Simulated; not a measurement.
# Starting-point dependence of the GW gap of SiO2 (P2_1), part 2 of 2

Aim: G0W0 for SiO2 (P2_1) on several starting functionals, at one mesh, band count and screening cutoff.

G0W0 on several functionals, plane waves, PAW. Known limits of the many-body steps: not at the basis limit; coarse k mesh.

So far. Step 2 (G0W0 on LDA): The gap on the mesh goes from 5.51 eV to 8.52 eV, a correction of +3.01 eV. Between the two edge states, bare exchange in place of the xc potential would open the gap by 10.33 eV, and correlation takes back 7.31 eV.

In doubt: masses and optical values from hybrid runs of this build are listed as unsure (steps 3, 4), which bears on the screening that GW takes from such a start.

**3. G0W0 on HSE06**

The same correction from a different start measures what one shot leaves open.

This step: G0W0 on HSE06, plane waves, PAW; PAW set soft_1.

File input.yaml:

```yaml
crystal:
  lattice:
    - [4.9307837218, 0.0, 0.0]
    - [0.0, 8.17971366, 0.0]
    - [-2.3780493166, 0.0, 4.4040313598]
  atoms:
    - { symbol: Si, position: [0.58146214, 0.9377826, 0.34949101] }
    - { symbol: Si, position: [0.74575334, 0.56365971, 0.3062191] }
    - { symbol: Si, position: [0.41853786, 0.4377826, 0.65050899] }
    - { symbol: Si, position: [0.25424666, 0.06365971, 0.6937809] }
    - { symbol: O, position: [0.45117988, 0.94626616, 0.59021594] }
    - { symbol: O, position: [0.65077594, 0.75068899, 0.3094447] }
    - { symbol: O, position: [0.10910545, 0.54541515, 0.53409971] }
    - { symbol: O, position: [0.67750332, 0.51128639, 0.96943849] }
    - { symbol: O, position: [0.54882012, 0.44626616, 0.40978406] }
    - { symbol: O, position: [0.34922406, 0.25068899, 0.6905553] }
    - { symbol: O, position: [0.89089455, 0.04541515, 0.46590029] }
    - { symbol: O, position: [0.32249668, 0.01128639, 0.03056151] }
kpoints:
  mp_grid: { grid: [4, 2, 4] }
hamiltonian:
  xc: hse06
  pseudopotentials: { kind: paw, paw: { folder: soft_1 } }
scf:
  occupations: { method: fixed }
gw:
  n_empty_bands: 452
  ecut_chi: 108
  qp_bands: [v4, c4]
  qp_kpoints: band_edges
  screening: { model: contour_deformation }
```

On the command line:

```
$ dft run input.yaml --threads 3 --pin off --max-ram 92160MiB --backend cuda --events-out ev --progress --plain --runs-dir out --devices 1 --max-vram 13GiB
```

Numbers of over 12 decimals in the logs are rounded to 6 here.

The program printed:

```text
GPUs: using 1 of 1 available (devices: 1).
[...]
davidson cushion auto → on  (no smearing: the cushion is to keep the highest requested band from converging to the state above it; pin scf.eigensolver.cushion to override)
[...]
GPU FFT provider: cuFFT
GPU libraries: cuBLAS 13.8.2, cuFFT 12.4.0, cuSOLVER 12.3.4
Crystal: 12 atoms, lattice volume = 177.625 Å³
Basis set: ecut = 420 eV, 3479 PW (Γ)
Bands: 44, of which v1, the nominal top of the filled ones, is band 32 counted from 1 (31 counted from 0)
Symmetry: 2 space group operations
[...]
k-points: 20 of 32
[...]
GPU buffer pool allocated for 77760 grid points (all kernels)
[...]
SCF iter   1: F=—  HF=-7103.387163 eV  |F-HF|=—  |Δ(HF+E_count)|=         —  Δρ=1.27e-1  dr2=2.56e1  ethr=1.00e-1  ⟨swp⟩=5.2  Hψ=3288  notcnv=0
[...]
SCF iter   5: F=-7096.337850 eV  HF=-7096.338658 eV  |F-HF|=8.08e-4  |Δ(HF+E_count)|=   6.45e-4  Δρ=8.70e-4  dr2=1.41e-3  ethr=1.07e-5  ⟨swp⟩=4.3  Hψ=2793  notcnv=0
SCF 1 stopped early in 5 iterations: F = -7096.337850 eV  dr2 = 1.41e-3
[...]
GPU FFT provider: cuFFT
GPU libraries: cuBLAS 13.8.2, cuFFT 12.4.0, cuSOLVER 12.3.4
[...]
GPU buffer pool allocated for 77760 grid points (all kernels)
[...]
Frozen-core exchange: fock
[...]
Internal energy: -7097.759021 eV  (E = F + TS)
E sigma→0 (E₀):  -7097.759021 eV
Fermi energy:    -0.273578 eV
[...]
--- Band table (eV; the first three rows and the last of 20) ---
  k-point 0: bands = [... 28 lower, -0.8916, -0.6397, -0.4196, -0.2736, 7.2311, 9.7663, 10.1951, 10.8179, ... 4 higher]
  k-point 1: bands = [... 28 lower, -1.0417, -0.7542, -0.6109, -0.2759, 8.0310, 10.2871, 10.3644, 10.9022, ... 4 higher]
  k-point 2: bands = [... 28 lower, -1.1374, -1.0415, -0.8344, -0.2775, 9.7006, 9.8644, 10.6080, 10.9406, ... 4 higher]
  k-point 19: bands = [... 28 lower, -0.9286, -0.9286, -0.6276, -0.6276, 10.0468, 10.0468, 10.5425, 10.5425, ... 4 higher]
  guard bands above this table: 4 of the run's 44 bands. The solve was not asked for them (output.publish_guard_bands: true or output.eigenvalues: true publishes all)
[...]
0    29     -0.8916   -26.6261     3.7118   -21.9243  0.8368    -1.8874    -1.8816  root
     0    30     -0.6397   -26.4307     3.6728   -21.7757  0.8376    -1.6275    -1.6218  root
     0    31     -0.4196   -26.7700     3.6803   -22.1465  0.8379    -1.3679    -1.3629  root
     0    32     -0.2736   -26.8417     3.6853   -22.2332  0.8378    -1.2016    -1.1968  root
     0    33      7.2311    -5.6610    -2.7948    -9.3270  0.8988     8.1049     8.1022  root
     0    34      9.7663    -7.3542    -3.2365   -11.8318  0.8850    11.0138    11.0073  root
     0    35     10.1951    -4.6957    -2.6685    -8.2341  0.8966    11.0680    11.0650  root
     0    36     10.8179    -5.6461    -3.3967   -10.3042  0.8862    12.0862    12.0794  root
[...]
19    33     10.0468    -5.7594    -2.9194    -9.7066  0.8918    11.0789    11.0745  root
    19    34     10.0468    -5.7594    -2.9194    -9.7066  0.8918    11.0789    11.0745  root
    19    35     10.5425    -6.6142    -3.0199   -10.8066  0.8865    11.7210    11.7151  root
    19    36     10.5425    -6.6142    -3.0199   -10.8066  0.8865    11.7210    11.7151  root
[key lines of the parts left out:]
Free energy (F): -7097.759021 eV
```

It took 2.2 min on 1 × NVIDIA H100 80GB HBM3 (shared by 6 runs) with 3 threads of AMD EPYC 7R13 (Zen 3), shared host; peak memory 2.7 GiB; 3 min of CPU time.

This step gave:

| Property | Result |
| --- | --- |
| bands summed | 484 |
| RPA ε∞ on this mesh (eigenvalues) | 1.940, 1.943, 1.945 |
| plane waves in the screening matrix | 447 |
| q-points in the mesh | 32 |
| G0W0 gap on the mesh | 9.299 eV |
| k of the valence top | 0, 0, 0 |
| k of the conduction bottom | 0, 0, 0 |
| starting gap on the mesh | 7.505 eV |
| Z at the valence top | 0.8378 |
| Z at the conduction bottom | 0.8988 |
| least direct G0W0 gap on the computed points | 9.299 eV |

Against the run with 4×2×4 mesh, 452 empty bands, screening to 108 eV, PAW set soft_1 files on LDA, the gap moves by +0.77 eV, while the start moved by +1.99 eV.

**4. G0W0 on PBE0**

This step: G0W0 on PBE0, plane waves, PAW; PAW set soft_1.

input.yaml: that of step 3 with these lines changed.

```diff
@@ -21,3 +21,3 @@
 hamiltonian:
-  xc: hse06
+  xc: pbe0
   pseudopotentials: { kind: paw, paw: { folder: soft_1 } }
```

The program printed:

```text
GPUs: using 1 of 1 available (devices: 1).
[...]
GPU FFT provider: cuFFT
GPU libraries: cuBLAS 13.8.2, cuFFT 12.4.0, cuSOLVER 12.3.4
Crystal: 12 atoms, lattice volume = 177.625 Å³
Basis set: ecut = 420 eV, 3479 PW (Γ)
Bands: 44, of which v1, the nominal top of the filled ones, is band 32 counted from 1 (31 counted from 0)
Symmetry: 2 space group operations
[...]
k-points: 20 of 32
[...]
0    35     10.5661    -4.6737    -2.5798    -7.8338  0.9022    11.1475    11.1463  root
     0    36     11.1968    -5.6395    -3.2963    -9.9174  0.8918    12.1820    12.1783  root
[...]
19    33     10.4192    -5.7011    -2.8187    -9.2569  0.8976    11.1582    11.1563  root
    19    34     10.4192    -5.7011    -2.8187    -9.2569  0.8976    11.1582    11.1563  root
    19    35     10.9201    -6.6269    -2.9294   -10.4488  0.8922    11.8156    11.8126  root
    19    36     10.9201    -6.6269    -2.9294   -10.4488  0.8922    11.8156    11.8126  root
[key lines of the parts left out:]
Free energy (F): -7099.163148 eV
Fermi energy:    -0.678770 eV
```

Run time: 2.1 min. Hardware: 1 × NVIDIA H100 80GB HBM3 (shared by 6 runs) with 3 threads; peak memory 2.6 GiB; 3 min of CPU time.

Numbers from this step:

| Property | Result |
| --- | --- |
| bands summed | 484 |
| RPA ε∞ on this mesh (eigenvalues) | 1.897, 1.900, 1.902 |
| plane waves in the screening matrix | 447 |
| G0W0 gap on the mesh | 9.503 eV |
| k of the valence top | 0, 0, 0 |
| k of the conduction bottom | 0, 0, 0 |
| starting gap on the mesh | 8.273 eV |
| least direct G0W0 gap on the computed points | 9.503 eV |

Against the run with 4×2×4 mesh, 452 empty bands, screening to 108 eV, PAW set soft_1 files on HSE06, the gap moves by +0.20 eV, while the start moved by +0.77 eV.

**5. Side by side**

All on the 4×2×4 mesh with 452 empty bands and screening to 108 eV. Times are wall times on 1 × NVIDIA H100 80GB HBM3 (shared by 6 runs) with 3 threads of AMD EPYC 7R13 (Zen 3), shared host, good to a factor of about two.

| start | starting gap (eV) | shift (eV) | G0W0 gap (eV) | RPA ε∞ (harmonic mean) | Z (valence, conduction) | time |
| --- | --- | --- | --- | --- | --- | --- |
| LDA | 5.51 | +3.01 | 8.52 | 2.19 | 0.81, 0.88 | 44 s |
| HSE06 | 7.50 | +1.79 | 9.30 | 1.94 | 0.84, 0.90 | 2.2 min |
| PBE0 | 8.27 | +1.23 | 9.50 | 1.90 | 0.85, 0.90 | 2.1 min |

How the two edges are built up, in eV (the quasiparticle level is the starting level plus Σx plus Σc less Vxc):

| run | edge | start | Σx | Σc | Vxc | Z | QP |
| --- | --- | --- | --- | --- | --- | --- | --- |
| LDA | valence top | 0.72 | -26.78 | 4.19 | -21.02 | 0.81 | -0.85 |
| LDA | conduction bottom | 6.23 | -6.25 | -3.13 | -10.82 | 0.88 | 7.67 |
| HSE06 | valence top | -0.27 | -26.84 | 3.69 | -22.23 | 0.84 | -1.20 |
| HSE06 | conduction bottom | 7.23 | -5.66 | -2.79 | -9.33 | 0.90 | 8.10 |
| PBE0 | valence top | -0.68 | -26.85 | 3.56 | -22.65 | 0.85 | -1.32 |
| PBE0 | conduction bottom | 7.59 | -5.65 | -2.71 | -8.95 | 0.90 | 8.18 |

For a hybrid start, Vxc holds its share of exact exchange.

**6. Summary of results**

```
G0W0@LDA     : 8.52 eV (start 5.51 eV)
G0W0@HSE06   : 9.30 eV (start 7.50 eV)
G0W0@PBE0    : 9.50 eV (start 8.27 eV)
known limits : not at the basis limit; coarse k mesh
```

The starting gaps span 2.76 eV and the G0W0 gaps 0.98 eV. Between LDA and PBE0, 0.98 eV of the 2.76 eV survives, 35 %. PBE0 screens less than LDA (ε∞ 1.90 against 2.19). Of the 0.98 eV by which its G0W0 gap is higher, the correlation part gives +1.04 eV, and exchange with the one-particle terms, which follow the orbitals, −0.06 eV. The smallest correction, +1.23 eV, is on PBE0, the start nearest to reproducing itself. Bands and cutoff are finite, so the gap is not at the basis limit. The miss can reach some tenths of an eV and take either sign; the mesh is an error of its own. The 4×2×4 mesh is coarse for this cell (its supercell is 16 Å along the shortest edge). The RPA ε∞ on it, from the LDA start, is 2.19 and 2.20; such meshes misread the long-range screening, most where the gap is narrow.

[Paths, hosts, dates, memory and timing lines, banners, echoed tables and standing remarks are left out of the program output.]

[Logs are printed without paths, hosts, clocks, repeated set-up lines and the standing remarks that a program may print on its own settings, such as how far it seeks lower states.]

[Runs of the session that timed out or met a known fault of the program may be left out.]

[Cells called generated may have been cut or substituted from an entry of the Crystallography Open Database or the Materials Project.]

[Hosts, paths, dates, database ids (printed as entryN), source tags and the programs' standing remarks are cut or masked in the printed files.]
